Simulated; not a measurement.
## MgO (Fm-3m): In_Mg, q = 0

Wanted: the geometry of In_Mg at charge 0 in MgO (Fm-3m), and the states that it brings. We take a cell of 64 host atoms with 1 Mg taken out and 1 In put in.

Program: an electronic-structure code. Level of theory: plane-wave PAW DFT, PBEsol; relaxation and single points of a defect supercell. Results are calculated unless marked as measured.

## 1. The starting structure

The cell holds 64 atoms: 31 Mg, 32 O and 1 In. Cell: a = 8.428 Å, b = 8.428 Å, c = 8.428 Å, α = 90.0°, β = 90.0°, γ = 90.0°. It derives from MgO (space group Fm-3m). Nearest the centre at fractional (0.500, 0.500, 0.500): In57 at 0.00 Å, O31 at 2.11 Å, O61 at 2.11 Å, O53 at 2.11 Å, O63 at 2.11 Å, O62 at 2.11 Å, O46 at 2.11 Å, Mg12 at 2.98 Å.

Screening for the image-charge correction: ε∞ = 3.25, ε0 = 10.36, computed on the host (DFPT, PBEsol).

The cell's shortest repeat is 8.4 Å.

The run is spin-polarised, with the moment locked to 1 μB.

## 2. Geometry, PBEsol

Each atom starts 0.05 Å or so off its site in a random direction: a symmetric start keeps its symmetry, and would miss off-centre moves and Jahn–Teller distortions. Forces are taken at the zone centre alone. The electron count is odd, so at least one spin is unpaired; this run locks the moment at 1 μB.

q0_M1.relax_smeared/input.yaml reads:

```yaml
crystal:
  lattice:
    - [8.42797294, 0.0, 0.0]
    - [0.0, 8.42797294, 0.0]
    - [0.0, 0.0, 8.42797294]
  atoms:
    - { symbol: Mg, position: [0.0, 0.0, 0.0] }
    - { symbol: Mg, position: [0.0, 0.25, 0.25] }
    - { symbol: Mg, position: [0.25, 0.0, 0.25] }
    - { symbol: Mg, position: [0.25, 0.25, 0.0] }
    - { symbol: O, position: [0.0, 0.0, 0.25] }
    - { symbol: O, position: [0.0, 0.25, 0.0] }
    - { symbol: O, position: [0.25, 0.0, 0.0] }
    - { symbol: O, position: [0.25, 0.25, 0.25] }
    - { symbol: Mg, position: [0.0, 0.0, 0.5] }
    - { symbol: Mg, position: [0.0, 0.25, 0.75] }
    - { symbol: Mg, position: [0.25, 0.0, 0.75] }
    - { symbol: Mg, position: [0.25, 0.25, 0.5] }
    - { symbol: O, position: [0.0, 0.0, 0.75] }
    - { symbol: O, position: [0.0, 0.25, 0.5] }
    - { symbol: O, position: [0.25, 0.0, 0.5] }
    - { symbol: O, position: [0.25, 0.25, 0.75] }
    - { symbol: Mg, position: [0.0, 0.5, 0.0] }
    - { symbol: Mg, position: [0.0, 0.75, 0.25] }
    - { symbol: Mg, position: [0.25, 0.5, 0.25] }
    - { symbol: Mg, position: [0.25, 0.75, 0.0] }
    - { symbol: O, position: [0.0, 0.5, 0.25] }
    - { symbol: O, position: [0.0, 0.75, 0.0] }
    - { symbol: O, position: [0.25, 0.5, 0.0] }
    - { symbol: O, position: [0.25, 0.75, 0.25] }
    - { symbol: Mg, position: [0.0, 0.5, 0.5] }
    - { symbol: Mg, position: [0.0, 0.75, 0.75] }
    - { symbol: Mg, position: [0.25, 0.5, 0.75] }
    - { symbol: Mg, position: [0.25, 0.75, 0.5] }
    - { symbol: O, position: [0.0, 0.5, 0.75] }
    - { symbol: O, position: [0.0, 0.75, 0.5] }
    - { symbol: O, position: [0.25, 0.5, 0.5] }
    - { symbol: O, position: [0.25, 0.75, 0.75] }
    - { symbol: Mg, position: [0.5, 0.0, 0.0] }
    - { symbol: Mg, position: [0.5, 0.25, 0.25] }
    - { symbol: Mg, position: [0.75, 0.0, 0.25] }
    - { symbol: Mg, position: [0.75, 0.25, 0.0] }
    - { symbol: O, position: [0.5, 0.0, 0.25] }
    - { symbol: O, position: [0.5, 0.25, 0.0] }
    - { symbol: O, position: [0.75, 0.0, 0.0] }
    - { symbol: O, position: [0.75, 0.25, 0.25] }
    - { symbol: Mg, position: [0.5, 0.0, 0.5] }
    - { symbol: Mg, position: [0.5, 0.25, 0.75] }
    - { symbol: Mg, position: [0.75, 0.0, 0.75] }
    - { symbol: Mg, position: [0.75, 0.25, 0.5] }
    - { symbol: O, position: [0.5, 0.0, 0.75] }
    - { symbol: O, position: [0.5, 0.25, 0.5] }
    - { symbol: O, position: [0.75, 0.0, 0.5] }
    - { symbol: O, position: [0.75, 0.25, 0.75] }
    - { symbol: Mg, position: [0.5, 0.5, 0.0] }
    - { symbol: Mg, position: [0.5, 0.75, 0.25] }
    - { symbol: Mg, position: [0.75, 0.5, 0.25] }
    - { symbol: Mg, position: [0.75, 0.75, 0.0] }
    - { symbol: O, position: [0.5, 0.5, 0.25] }
    - { symbol: O, position: [0.5, 0.75, 0.0] }
    - { symbol: O, position: [0.75, 0.5, 0.0] }
    - { symbol: O, position: [0.75, 0.75, 0.25] }
    - { symbol: In, position: [0.5, 0.5, 0.5] }
    - { symbol: Mg, position: [0.5, 0.75, 0.75] }
    - { symbol: Mg, position: [0.75, 0.5, 0.75] }
    - { symbol: Mg, position: [0.75, 0.75, 0.5] }
    - { symbol: O, position: [0.5, 0.5, 0.75] }
    - { symbol: O, position: [0.5, 0.75, 0.5] }
    - { symbol: O, position: [0.75, 0.5, 0.5] }
    - { symbol: O, position: [0.75, 0.75, 0.75] }
  host:
    repeats: [2, 2, 2]
    atoms:
      - { symbol: Mg, position: [0.0, 0.0, 0.0] }
      - { symbol: Mg, position: [0.0, 0.5, 0.5] }
      # ... 6 more atoms of the perfect host
basis:
  ecutwfc: 420
  xc_grid: 2
hamiltonian:
  xc: pbesol
kpoints:
  mp_grid: { grid: [1, 1, 1] }
magnetization:
  spin_polarized: true
  initial_magnetization: 1
  spin_locking: { lock_magnetization: hard }
scf:
  occupations: { method: fermi_dirac, width: 0.01 }
  max_iter: 100
output:
  forces: true
  charged_corrections:
    epsilon: 3.25
    static_epsilon: 10.36
    defect_position: [0.5, 0.5, 0.5]
relax:
  f_tol: 0.01
  max_steps: 80
  random_displacement: { amplitude: 0.05, seed: 1089 }
checkpoint:
  write: "../q0_M1.relax_smeared.run"
  compress: false
  write_wavefunctions: true
  write_every: 100000
```

The run is started by

```bash
> dft run input.yaml --threads 4 --pin off --max-ram 9420MiB --backend cpu --events-out ev --progress --plain --runs-dir out
```

Numbers of over 12 decimals in the logs are rounded to 6 here.

The log of the run:

```text
[... repeated set-up lines and file paths are left out, and long positions are rounded to six places ...]
Engine: dft, aarch64-unknown-linux-gnu
Pseudopotentials: kind: paw
Pseudopotential: Mg, paw, valence charge 10, recommended cutoff 420 eV (normal), Mg.paw
Pseudopotential: O, paw, valence charge 6, recommended cutoff 420 eV (normal), O.paw
Pseudopotential: In, paw, valence charge 13, recommended cutoff 420 eV (normal), In.paw
Functional definition: PBEsol
  exchange = pbesol_x
  correlation = pbesol_c
Crystal: 64 atoms, lattice volume = 598.645 Å³
Basis set: ecut = 420 eV, 11753 PW (Γ), exchange–correlation on 120×120×120 points (8 copies of the dense FFT grid, shifted against one another)
Bands: 322, of which v1, the nominal top of the filled ones, is band 258 counted from 1 (257 counted from 0)
Symmetry: 1 space group operations
k-points: 1
Non-local potential: Mg, projectors of the file, l = 0: 3, l = 1: 2, l = 2: 1
Non-local potential: O, projectors of the file, l = 0: 2, l = 1: 2, l = 2: 1
Non-local potential: In, projectors of the file, l = 0: 2, l = 1: 2, l = 2: 2, l = 3: 2
PAW form: soft (Blöchl's): semilocal exchange-correlation on the pseudo side does not see the compensation charge
PAW frozen core: Mg, regenerated for the run's functional, and the local potential with it (the file was generated under x = pbe(κ = 0.804, μ = 0.219515), c = pbe(β = 0.066725))
PAW frozen core: O, regenerated for the run's functional, and the local potential with it (the file was generated under x = pbe(κ = 0.804, μ = 0.219515), c = pbe(β = 0.066725))
PAW frozen core: In, regenerated for the run's functional, and the local potential with it (the file was generated under x = pbe(κ = 0.804, μ = 0.219515), c = pbe(β = 0.066725))
PAW one-centre angular grid: Mg, 110 points (default); XC on 64 Gauss nodes
PAW one-centre angular grid: O, 110 points (default); XC on 64 Gauss nodes
PAW one-centre angular grid: In, 590 points (default); XC on 64 Gauss nodes
Initial density: superposition of atomic densities (chi_scale 0.1, normalization cell, long waves kept (reshape's long-wave potential 0.05 eV rms))
Starting moments: Σ|m| = 1 μB on 64 of 64 sites
Initial wavefunctions: pseudopotential atomic-orbital guess
Functional: x = pbesol(κ = 0.804, μ = 0.123457), c = pbesol(β = 0.046)
SCF iter   1: F=—  HF=-82836.472972 eV  |F-HF|=—  |Δ(HF+E_count)|=         —  Δρ=3.75e-2 (↑3.42e-2 ↓3.75e-2)  dr2=1.65e1  dr2_m=1.78e-2  M=1.000 μB ∫|m|=1.005 μB  β_m=0.30  ethr=3.10e-3  ⟨swp⟩=6.0  Hψ=2758  notcnv=0  defer=3
preconditioner: auto → Resta (q_TF=auto, 2.661 Å⁻¹)  ε∞=3.5  [insulator: Δε(μ)=2.811 eV  Ē_g=15.808 eV  σ=0.010 eV  W_gap=1.00  n_scr=178 (ndim 8)  ℏωp=24.8 eV  f_vac=0.000  D(μ)=0.00/eV (n_scr^D=0)  ε∞_Penn≈3.5]
spin=Collinear: Resta preconditioning applied to the charge; magnetization (m = ρ↑ − ρ↓) channel mixes plain (no charge-response kernel on spin).
SCF iter   2: F=—  HF=-82834.517982 eV  |F-HF|=—  |Δ(HF+E_count)|=    1.95e0  Δρ=2.59e-2 (↑2.36e-2 ↓2.59e-2)  dr2=8.38e0  dr2_m=9.88e-3  M=1.000 μB ∫|m|=1.011 μB  β_m=0.62  ethr=3.10e-3  ⟨swp⟩=2.0  Hψ=753  notcnv=0  defer=116
SCF iter   3: F=—  HF=-82833.926063 eV  |F-HF|=—  |Δ(HF+E_count)|=   5.92e-1  Δρ=4.49e-3 (↑4.36e-3 ↓4.49e-3)  dr2=2.93e-1  dr2_m=7.17e-4  M=1.000 μB ∫|m|=1.040 μB  β_m=0.68  ethr=1.63e-3  ⟨swp⟩=3.0  Hψ=1000  notcnv=0  defer=118
SCF iter   4: F=—  HF=-82833.974998 eV  |F-HF|=—  |Δ(HF+E_count)|=   4.89e-2  Δρ=1.54e-3 (↑1.54e-3 ↓1.49e-3)  dr2=4.44e-2  dr2_m=1.63e-4  M=1.000 μB ∫|m|=1.052 μB  β_m=0.68  ethr=5.68e-5  ⟨swp⟩=2.5  Hψ=878  notcnv=0  defer=119
SCF iter   5: F=—  HF=-82833.974116 eV  |F-HF|=—  |Δ(HF+E_count)|=   8.83e-4  Δρ=4.28e-4 (↑4.01e-4 ↓4.28e-4)  dr2=2.46e-3  dr2_m=1.27e-5  M=1.000 μB ∫|m|=1.053 μB  β_m=0.78  ethr=8.62e-6  ⟨swp⟩=3.0  Hψ=810  notcnv=0  defer=119
SCF iter   6: F=—  HF=-82833.975402 eV  |F-HF|=—  |Δ(HF+E_count)|=   1.29e-3  Δρ=1.96e-4 (↑1.96e-4 ↓1.91e-4)  dr2=5.95e-4  dr2_m=5.82e-7  M=1.000 μB ∫|m|=1.053 μB  β_m=0.69  ethr=4.77e-7  ⟨swp⟩=2.0  Hψ=861  notcnv=0  defer=119
SCF iter   7: F=—  HF=-82833.975337 eV  |F-HF|=—  |Δ(HF+E_count)|=   6.52e-5  Δρ=3.58e-5 (↑3.56e-5 ↓3.58e-5)  dr2=1.77e-5  dr2_m=4.62e-7  M=1.000 μB ∫|m|=1.053 μB  β_m=0.82  ethr=1.16e-7  ⟨swp⟩=2.0  Hψ=792  notcnv=0  defer=119
SCF iter   8: F=—  HF=-82833.975350 eV  |F-HF|=—  |Δ(HF+E_count)|=   1.31e-5  Δρ=1.11e-5 (↑1.11e-5 ↓1.07e-5)  dr2=1.83e-6  dr2_m=2.63e-8  M=1.000 μB ∫|m|=1.053 μB  β_m=0.85  ethr=4.85e-10  ⟨swp⟩=4.0  Hψ=1837  notcnv=0
SCF iter   9: F=-82833.975350 eV  HF=-82833.975351 eV  |F-HF|=7.38e-7  |Δ(HF+E_count)|=   7.02e-7  Δρ=7.05e-6 (↑7.05e-6 ↓6.78e-6)  dr2=8.71e-7  dr2_m=1.41e-9  M=1.000 μB ∫|m|=1.053 μB  ethr=3.54e-10  ⟨swp⟩=3.0  Hψ=1434  notcnv=0
SCF 1 converged in 9 iterations: F = -82833.975350 eV  dr2 = 8.71e-7
  greatest PAW one-centre occupation: 1.000 electrons in one spin orbital (limit 2), on the Mg atom at site 41 (counted from 0), in its partial waves of l = 0
relax step   1: F+E_penalty+E_count = -82833.97534988 eV  Δ(F+E_penalty+E_count) = +0.000e0 eV  max|allowed force component| = 2.163e0 eV/Å  Δτ_max = 0.0000 Å  (9 SCF iters, dr2 threshold 2.50e-6 eV, accepted)
[... the SCF cycles and remarks between the steps are left out from here to the last step ...]
relax step   2: F+E_penalty+E_count = -82834.91496329 eV  Δ(F+E_penalty+E_count) = -9.396e-1 eV  max|allowed force component| = 9.497e-1 eV/Å  Δτ_max = 0.0605 Å  (5 SCF iters, dr2 threshold 1.00e-4 eV, accepted)
relax step   3: F+E_penalty+E_count = -82835.34907964 eV  Δ(F+E_penalty+E_count) = -4.341e-1 eV  max|allowed force component| = 1.014e-1 eV/Å  Δτ_max = 0.0681 Å  (5 SCF iters, dr2 threshold 5.64e-5 eV, accepted)
relax step   4: F+E_penalty+E_count = -82835.35181046 eV  Δ(F+E_penalty+E_count) = -2.731e-3 eV  max|allowed force component| = 9.216e-3 eV/Å  Δτ_max = 0.0083 Å  (6 SCF iters, dr2 threshold 6.43e-7 eV, accepted)
iter 1 solved again at ethr=6.38e-12 eV; its pass at ethr=3.10e-3 eV (dr2=3.29e-8 eV) is discarded
SCF iter   1: F=—  HF=-82835.351810 eV  |F-HF|=—  |Δ(HF+E_count)|=         —  Δρ=1.42e-6 (↑1.42e-6 ↓1.38e-6)  dr2=3.28e-8  dr2_m=5.25e-10  M=1.000 μB ∫|m|=1.059 μB  β_m=0.30  ethr=6.38e-12  ⟨swp⟩=1.0  Hψ=1792  notcnv=0  defer=120
SCF iter   2: F=-82835.351810 eV  HF=-82835.351810 eV  |F-HF|=1.51e-9  |Δ(HF+E_count)|=   5.05e-9  Δρ=6.96e-7 (↑6.96e-7 ↓6.39e-7)  dr2=7.22e-9  dr2_m=3.00e-10  M=1.000 μB ∫|m|=1.059 μB  ethr=6.37e-12  ⟨swp⟩=3.0  Hψ=1266  notcnv=0
SCF 5 converged in 2 iterations: F = -82835.351810 eV  dr2 = 7.22e-9
relax step   5: F+E_penalty+E_count = -82835.35181048 eV  Δ(F+E_penalty+E_count) = -1.529e-8 eV  max|allowed force component| = 9.212e-3 eV/Å  Δτ_max = 0.0000 Å  (2 SCF iters, accepted)
NSCF: frozen V_eff on 1 k-points
the band table was solved once a step of the walk had ended and its energy, with any forces and stress, was formed, with the checks that follow a solve (2248 applications of the Hamiltonian). They found nothing against the state; [...]
SCF converged after 2 iterations
Magnetization: 1.0000 μB (258.0000 up, 257.0000 down)
Absolute magnetization: 1.0423 μB (∫|ρ↑−ρ↓|, with the PAW one-centre terms)
Spin contamination: 0.0002 ħ² per cell (⟨S²⟩ above its minimum at these occupations)
Per-site moments (μB) at R_I (Å): [(0.00261827, 0.867980), (0.00258573, 0.867110), (0.00258623, 0.867133), [... 61 left out ...]
Free energy (F): -82835.351810 eV
Harris-Foulkes:  -82835.351810 eV  (|F-HF|=1.51e-9)
Internal energy: -82835.351810 eV  (E = F + TS)
E sigma→0 (E₀):  -82835.351810 eV
Fermi energy:    12.366771 (↑ 13.261931, ↓ 10.348909) eV
--- Per-component energies (eV) ---
  E_band       = -8933.543738
  E_kinetic    = 8340.211467
  E_local      = -50565.072160  (includes V_loc(G=0)·N_el)
  E_nonlocal   = 4878.564476
  E_hartree    = 17503.278884
  E_xc         = -3512.986658
  E_vxc        = -4351.423879  (∫ρ·V_xc dr)
  E_paw        = -17665.738808  (= ΣΔE_a)
  E_vpaw       = -2242.460242  (= ΣTr[D̂ρ^β])
  E_aug_tail   = 0.080281  (compensation charges beyond the density's cutoff)
  E_ewald      = -41816.879137
  E_core_change = 3.189846  (= ΣΔE_core)
  E_smearing   = -0.000000  (= −TS)
  E_closure    = -0.000000  (closes the sum)
  Σ components = -82835.351810   (vs F -82835.351810, Δ=0.00e0)
--- Forces (eV/Å), atoms counted from 1 ---
  atom   1  Mg     0.00032035     0.00043921    -0.00016664
  atom   2  Mg     0.00062708     0.00124737     0.00122326
  [... 9 atoms left out ...]
  atom  12  Mg     0.00737106     0.00612993    -0.00053099
  [... 18 atoms left out ...]
  atom  31  O     -0.00801518    -0.00013522     0.00022340
  [... 2 atoms left out ...]
  atom  34  Mg    -0.00030110     0.00645017     0.00668252
  [... 7 atoms left out ...]
  atom  42  Mg     0.00047202     0.00631212    -0.00774834
  [... 3 atoms left out ...]
  atom  46  O      0.00009516    -0.00902376     0.00027633
  [... 6 atoms left out ...]
  atom  53  O     -0.00004875     0.00002549    -0.00809573
  [... 3 atoms left out ...]
  atom  57  In     0.00124158    -0.00089221     0.00014748
  [... 3 atoms left out ...]
  atom  61  O     -0.00067169     0.00004458     0.00828633
  atom  62  O     -0.00047320     0.00921200     0.00054543
  atom  63  O      0.00764882     0.00017537     0.00022400
  [... 1 atom left out ...]
  max |Σ_I F_I| component: 2.60e-5 eV/Å
--- Band table (eV) ---
  k-point 0 ↑: bands = ["-63.6157", "-63.6143", "-63.6143", "-63.6143", [... 314 left out ...] "20.2201", "20.2202", "20.4118", "20.4119"]
  k-point 0 ↓: bands = ["-63.6131", "-63.6118", "-63.6117", "-63.6117", [... 314 left out ...] "20.2529", "20.2530", "20.4489", "20.4490"]
--- Relaxed structure (5 steps of the walk, 5 accepted, 0 SCFs on fresh bases) ---
  F+E_penalty+E_count = -82835.35181048 eV   max|allowed force component| = 9.212e-3 eV/Å
  atoms:
    - { symbol: Mg, position: [-0.000370, -0.000176, -0.000209] }
    - { symbol: Mg, position: [-0.000369, 0.249251, 0.249207] }
    [... 9 atoms left out ...]
    - { symbol: Mg, position: [0.245685, 0.245889, 0.499791] }
    [... 18 atoms left out ...]
    - { symbol: O, position: [0.239841, 0.499834, 0.499785] }
    [... 2 atoms left out ...]
    - { symbol: Mg, position: [0.499640, 0.245889, 0.245846] }
    [... 7 atoms left out ...]
    - { symbol: Mg, position: [0.499635, 0.245892, 0.753745] }
    [... 3 atoms left out ...]
    - { symbol: O, position: [0.499637, 0.240053, 0.499786] }
    [... 6 atoms left out ...]
    - { symbol: O, position: [0.499638, 0.499830, 0.240000] }
    [... 3 atoms left out ...]
    - { symbol: In, position: [0.499628, 0.499838, 0.499791] }
    [... 3 atoms left out ...]
    - { symbol: O, position: [0.499649, 0.499830, 0.759581] }
    - { symbol: O, position: [0.499646, 0.759614, 0.499783] }
    - { symbol: O, position: [0.759429, 0.499827, 0.499783] }
    [... 1 atom left out ...]
```

Elapsed: 33 s, on 4 threads of Arm Neoverse V2, shared host; peak memory 1.4 GiB; 2.2 min of CPU time.

The steps of the relaxation:

```csv
step,energy less that of the first step (eV),largest force component (eV/Å)
1,0.0000,2.1626
2,-0.9396,0.9497
3,-1.3737,0.1014
4,-1.3765,0.0092
5,-1.3765,0.0092
```

The atoms that moved most (Å, from the sites as typed, ahead of the random displacement, the mean shift of all atoms taken out):

```csv
atom,dx,dy,dz,length
O31,-0.083,0.000,0.000,0.083
O61,0.000,0.000,0.083,0.083
O63,0.083,0.000,0.000,0.083
O53,0.000,0.000,-0.082,0.082
O62,0.000,0.082,0.000,0.082
O46,0.000,-0.082,0.000,0.082
Mg58,0.000,0.033,0.033,0.047
Mg42,0.000,-0.033,0.033,0.047
```

The largest force component ends at 0.0092 eV/Å, within the tolerance of 0.01 eV/Å. The energy fell by 1.38 eV, counted from the randomly displaced start.

Neighbours of In57 at the end:

```csv
atom,distance (Å)
O62,2.189
O46,2.189
O31,2.189
O61,2.190
O53,2.190
O63,2.190
Mg19,3.027
Mg27,3.027
Mg28,3.027
Mg50,3.027
Mg60,3.027
Mg12,3.027
Mg58,3.027
Mg34,3.027
Mg59,3.027
Mg51,3.027
```

(Part 1 of 2 ends here.)

[Logs are printed without paths, hosts, clocks, repeated set-up lines and the standing remarks that a program may print on its own settings, such as how far it seeks lower states.]

[Hosts, paths, dates, database ids (printed as entryN), source tags and the programs' standing remarks are cut or masked in the printed files.]

[A defect's name tells the site on which it was built; relaxed atoms can leave that site.]

[For some hosts the program warned that the k-mesh of the response run may be too coarse for force constants and the static dielectric constant; such warnings are not shown here.]
